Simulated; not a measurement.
# The substitutional impurity Bi_Na in Na3BrO (Pm-3m) at charge +1, part 2 of 2

How does the lattice of Na3BrO (Pm-3m) respond to Bi_Na at charge +1, and which states lie at the filling edge? The model is a cell of 60 host atoms with 1 Na taken out and 1 Bi put in.

Plane-wave PAW DFT, PBEsol; relaxation and single points of a defect supercell at fixed charge in a uniform background.

So far: The structure; Relaxation, PBEsol.

## (3) Single point

Level of this step: plane-wave PAW DFT, PBEsol; single point of a charged defect supercell on the structure relaxed with PBEsol.

The relaxed structure is kept and the sampling changed to a 2×2×2 shifted mesh. This run also reports how far each state near the gap is spread, and the spin density at the nuclei.

The sampling is now a 2×2×2 shifted mesh.

qp1_M1.point/input.yaml reads:

```yaml
crystal:
  checkpoint: "../qp1_M1.relax.run"
  host: checkpoint
total_charge: 1
basis:
  ecutwfc: 420
  xc_grid: 2
hamiltonian:
  xc: pbesol
kpoints:
  mp_grid: { grid: [2, 2, 2], shift: [0.5, 0.5, 0.5] }
magnetization:
  spin_polarized: true
  initial_magnetization: 1
  spin_locking: { lock_magnetization: hard }
scf:
  occupations: { method: fermi_dirac, width: 0.01 }
  max_iter: 100
output:
  forces: true
  eigenvalues: true
  charged_corrections:
    epsilon: 3.26
    static_epsilon: 9.4
    defect_position: [0.666667, 0.416667, 0.5]
  eigenstates: { localisation: true }
  populations: true
  efg: {}
checkpoint:
  read: "../qp1_M1.relax.run"
  write: "../qp1_M1.point.run"
  compress: false
  write_wavefunctions: false
  write_every: 100000
```

Launch:

```
$ dft run input.yaml --threads 4 --pin off --max-ram 7536MiB --backend cpu --events-out ev --progress --plain --runs-dir out
```

Numbers of over 12 decimals in the logs are rounded to 6 here.

The log of the run:

```text
[...]
crystal.checkpoint: the structure is that of <dir>, a `relax` run, at its step 6: its result, under pbesol at a charge of 1 e; 60 atoms read, 0 with a starting moment; crystal.structure_sha256 for this input is
Bi: output.efg is read without spin–orbit coupling, which moves field gradients at and beside such atoms by some per cent and up to a factor of two; PAW files take it under magnetization.noncollinear and magnetization.spin_orbit
[...]
Crystal: 60 atoms, lattice volume = 1124.429 Å³
Basis set: ecut = 420 eV, 22007 PW (Γ), exchange–correlation on 144×180×128 points (8 copies of the dense FFT grid, shifted against one another)
Bands: 303, of which v1, the nominal top of the filled ones, is band 243 counted from 1 (242 counted from 0)
Symmetry: 1 space group operations
[...]
k-points: 4 of 8 (time reversal used)
[...]
Stability of the state it starts from, as read at its close in the collinear treatment: not read negative (Ritz values of 1 − χ₀K, real part plus size of imaginary part, from 1.0 to 1.1, by its mixing steps under no symmetry); [...]
Starting moments: Σ|m| = 1 μB on 60 of 60 sites; this step starts from the density that it was given
[...]
iter 1 solved again at ethr=1.43e-7 eV; its pass at ethr=3.10e-3 eV (dr2=6.93e-4 eV) is discarded
[...]
SCF iter   7: F=-103520.006292 eV  HF=-103520.006292 eV  |F-HF|=4.51e-8  |Δ(HF+E_count)|=   1.63e-8  Δρ=1.14e-6 (↑1.13e-6 ↓1.14e-6)  dr2=5.46e-8  dr2_m=2.47e-10  M=1.000 μB ∫|m|=1.073 μB  ethr=1.21e-11  ⟨swp⟩=4.0  Hψ=5908  notcnv=0
SCF 1 converged in 7 iterations: F = -103520.006292 eV  dr2 = 5.46e-8
[...]
SCF converged after 7 iterations
[...]
Magnetization: 1.0000 μB (243.0000 up, 242.0000 down)
Absolute magnetization: 1.0789 μB (∫|ρ↑−ρ↓|, with the PAW one-centre terms)
[...]
Per-site moments (μB) at R_I (Å): [(5.2969172465854085e-5, 0.932046), (3.099723136304108e-5, 0.935824), (0.000311904, 0.912011), [... 57 left out ...]
Free energy (F): -103520.006292 eV
[...]
Internal energy: -103520.006292 eV  (E = F + TS)
E sigma→0 (E₀):  -103520.006292 eV
Fermi energy:    5.186831 (↑ 5.214964, ↓ 4.666994) eV
[...]
--- Forces (eV/Å), atoms counted from 1 ---
  atom   1  Na     0.00164303    -0.00285884     0.00196937
  atom   2  Na    -0.00354657    -0.00283381     0.00084711
  [... 12 atoms left out ...]
  atom  15  O     -0.00160200    -0.00571575    -0.00296815
  [... 4 atoms left out ...]
  atom  20  Na     0.00066390    -0.00919234     0.00214379
  [... 3 atoms left out ...]
  atom  24  Bi     0.00453900     0.00299766     0.00236411
  [... 2 atoms left out ...]
  atom  27  Br    -0.00850021    -0.01044373     0.00060144
  [... 2 atoms left out ...]
  atom  30  O      0.00332204     0.00569487     0.00314492
  [... 1 atom left out ...]
  atom  32  Na    -0.00022337     0.00181432    -0.00137466
  [... 3 atoms left out ...]
  atom  36  Na     0.00089948     0.00492509    -0.00546810
  [... 10 atoms left out ...]
  atom  47  Na    -0.00003488     0.00437524     0.00336525
  [... 3 atoms left out ...]
  atom  51  Na     0.00395870     0.01069076     0.00053668
  [... 5 atoms left out ...]
  atom  57  Br     0.00706779     0.01408930     0.00252388
  [... 3 atoms left out ...]
  max |Σ_I F_I| component: 1.46e-4 eV/Å
--- PAW observables at the nuclei: V_zz in 10²¹ V/m², potentials from the cell's mean, atoms counted from 1 ---
  [... 28 lines on atoms farther from the defect left out ...]
  atom  15  O  V_zz =    -1.833504   η = 0.9230   by run symmetry: allowed
            electrostatic potential = -619.701875 V   contact ρ = 2144.711183 e/Å³   contact ρ_s (e/Å³): all electrons +0.026896, valence +0.134753
  [... 8 lines on atoms farther from the defect left out ...]
  atom  20  Na V_zz =    -3.633092   η = 0.0197   by run symmetry: allowed
[...]
atom  24  Bi V_zz =  -113.890132   η = 0.9536   by run symmetry: allowed
[...]
atom  27  Br V_zz =   +11.920765   η = 0.1371   by run symmetry: allowed
[...]
atom  30  O  V_zz =    -1.829954   η = 0.9180   by run symmetry: allowed
[...]
atom  32  Na V_zz =    -3.686323   η = 0.0281   by run symmetry: allowed
[...]
atom  36  Na V_zz =    -3.628969   η = 0.0221   by run symmetry: allowed
[...]
atom  47  Na V_zz =    -3.695849   η = 0.0259   by run symmetry: allowed
[...]
atom  51  Na V_zz =    -3.609969   η = 0.0194   by run symmetry: allowed
[...]
atom  57  Br V_zz =   +11.830574   η = 0.1328   by run symmetry: allowed
[...]
--- Charged-cell corrections in eV (Makov–Payne, q = +1.000 e, ε = 3.260 of the electrons, 9.400 with the ions) ---
[...]
E_corr1          = +0.589695  (monopole, q²α_M/2εL)
  F Makov-Payne    = n/a  (the rows are of the electrons' constant alone; dft place-levels tells what screens the charge)
[...]
--- Band table (eV; the first three rows and the last of 8) ---
[...]
[... further k-points left out ...]
--- Löwdin populations: 60 sites ---
  site symbol       q [e]    m [muB]
     0     Na      8.3333     0.0003
     1     Na      8.3331     0.0002
  [... 12 atoms left out ...]
    14      O      7.0854     0.0684
  [... 4 atoms left out ...]
    19     Na      8.3261    -0.0006
  [... 3 atoms left out ...]
    23     Bi     14.3716     0.7087
  [... 2 atoms left out ...]
    26     Br      7.4285     0.0014
  [... 2 atoms left out ...]
    29      O      7.0858     0.0682
  [... 1 atom left out ...]
    31     Na      8.3258    -0.0006
  [... 3 atoms left out ...]
    35     Na      8.3262    -0.0006
  [... 10 atoms left out ...]
    46     Na      8.3258    -0.0006
  [... 3 atoms left out ...]
    50     Na      8.3263    -0.0006
  [... 5 atoms left out ...]
    56     Br      7.4297     0.0013
  [... 3 atoms left out ...]
  spilling = 0.004300 (of n_electrons = 485.000000)
```

The job ended after 3.5 min (4 threads of Arm Neoverse V1, shared host; peak memory 6.3 GiB; 14 min of CPU time).

In the SCF lines HF is the Harris–Foulkes energy and dr2 the Hartree energy of the density residual, in eV; the loop may stop once dr2 is under the threshold and the program's other checks hold. Hψ counts applications of the Hamiltonian.

Under PBEsol at a 2×2×2 shifted mesh the largest force component on this structure is 0.03 eV/Å.

From eigenstates.tsv, first k-point; energies on the run's zero. The participation number counts the atoms that a state is spread over, of 60; bands count from 0.

```csv
spin,band,energy (eV),occupation,participation,largest share on,share
down,236,3.748,1.00,11.4,O14,0.15
down,237,3.758,1.00,11.1,O13,0.15
down,238,3.785,1.00,11.3,O13,0.13
down,239,3.799,1.00,10.9,O44,0.14
down,240,3.813,1.00,13.7,O14,0.11
down,241,3.834,1.00,11.7,O44,0.13
down,242,5.497,0.00,3.8,Bi24,0.49
down,243,5.792,0.00,4.4,Bi24,0.44
down,244,6.740,0.00,56.0,Bi24,0.03
down,245,7.210,0.00,49.6,Bi24,0.05
down,246,7.544,0.00,36.1,Bi24,0.09
up,237,3.753,1.00,12.1,O13,0.13
up,238,3.780,1.00,11.4,O13,0.12
up,239,3.792,1.00,11.0,O44,0.14
up,240,3.810,1.00,13.4,O14,0.12
up,241,3.829,1.00,12.1,O44,0.12
up,242,4.886,1.00,3.9,Bi24,0.47
up,243,5.557,0.00,4.3,Bi24,0.44
up,244,6.717,0.00,55.8,Bi24,0.03
up,245,7.166,0.00,42.3,Bi24,0.08
up,246,7.473,0.00,33.3,Bi24,0.10
up,247,7.731,0.00,50.7,Bi24,0.03
```

Under PBEsol at the first k-point of a 2×2×2 shifted mesh, the highest filled state is spin up, spread over 4 of 60 atoms, and the lowest empty one, 0.61 eV above it, is spin down, spread over 4 of 60 atoms.

Valence electrons by atom (Löwdin), nearest atoms first, with the excess over far atoms of the same element, which can also hold differences between inequivalent host sites (the log counts sites from 0):

```csv
atom,distance from the centre (Å),electrons,excess
Bi24,0.01,14.372,-
O30,2.27,7.086,-0.171
O15,2.28,7.085,-0.171
Br57,3.07,7.430,-0.102
Br27,3.08,7.428,-0.104
Na47,3.31,8.326,-0.007
Na51,3.32,8.326,-0.007
Na32,3.32,8.326,-0.007
```

The largest moments in the atoms' spheres: Bi24 0.11, O15 0.06, O30 0.06, Br55 0.05, Br26 0.05, O44 0.00 μB.

Contact couplings A = (2/3) μ0 ge μB gN μN ρs / (2S h), for each element's most abundant magnetic isotope:

```csv
atom,isotope,distance from the centre (Å),contact spin density (e/Å³),A (MHz)
Bi24,209Bi,0.01,-7.93,-859.4
Br26,79Br,3.47,1.73,287.7
Br55,79Br,3.48,1.73,287.7
Br27,79Br,3.08,0.0255,4.2
Br57,79Br,3.07,0.0251,4.2
Na22,23Na,4.53,0.0223,3.9
Na53,23Na,4.53,0.0222,3.9
Na9,23Na,4.54,-0.0214,-3.7
Br56,79Br,7.16,0.0153,2.5
Br25,79Br,7.15,0.0152,2.5
```

From the caveats of place-levels on the PBEsol run of this state at a 2×2×2 shifted mesh, each cut to its opening words:

- charge +1 (1 μB): it parts from the run at its places by a charge that spreads by about 1.7 Å along one vector (1.7 Å or more is wide), by the spins about the atoms, where the [...]
- charge +1 (1 μB): its displacements don't fall off away from the defect: farther atoms stand 0.054 Å off the host's places

## (4) Results

- charge: +1
- total moment: 1.00 μB, locked in the input
- energy gained in the first finished relaxation of this state as set up: 0.70 eV, from the randomly displaced start
- largest displacement from the ideal sites: 0.26 Å
- neighbours of Bi24: O 2.27, O 2.28, Br 3.07, Br 3.08, Na 3.32, Na 3.32, Na 3.32, Na 3.32, Na 3.32, Na 3.32, Na 3.32, Na 3.32 Å
- correction by place-levels, image charge and alignment (PBEsol): 0.50 eV
- move of Bi24 off its site: 0.01 Å
- highest filled state at the first k-point: spin up, spread over 4 of 60 atoms
- lowest empty state at the first k-point: 0.61 eV above it, spin down, spread over 4 of 60 atoms
- largest contact hyperfine coupling: -859 MHz (209Bi, Bi24)

**Reading.** At charge +1 the cell relaxes by 0.70 eV from its start (a figure that depends in part on that start) in its first finished relaxation; after the last one (PBEsol) atoms stand up to 0.26 Å from the ideal sites; at the first k-point the highest filled state is spread over 4 of 60 atoms and the lowest empty one lies 0.61 eV above it. place-levels (PBEsol) holds charge +1 at 1 μB, and puts (+2/+1) at 0.74 eV and (+1/0) at 1.11 eV above the valence top, with a gap of 1.94 eV. The energy fell by 0.699 eV from the randomly displaced start; against the sites as typed, Br26 ends farthest off, by 0.26 Å, once the mean shift is taken out. Against a neutral run at the same places, place-levels reads the difference in charge as wide (1.69 Å where it is widest against the cell, wide from 1.67 Å); the carrier so read can be that of either run. Keep in mind: PBEsol makes the gap too small and tends to spread out bound carriers; spin–orbit coupling, which can matter with heavy atoms, is left out.

[Logs are printed without paths, hosts, clocks, repeated set-up lines and the standing remarks that a program may print on its own settings, such as how far it seeks lower states.]

[Hosts, paths, dates, database ids (printed as entryN), source tags and the programs' standing remarks are cut or masked in the printed files.]

[A defect's name tells the site on which it was built; relaxed atoms can leave that site.]

[For some hosts the program warned that the k-mesh of the response run may be too coarse for force constants and the static dielectric constant; such warnings are not shown here.]
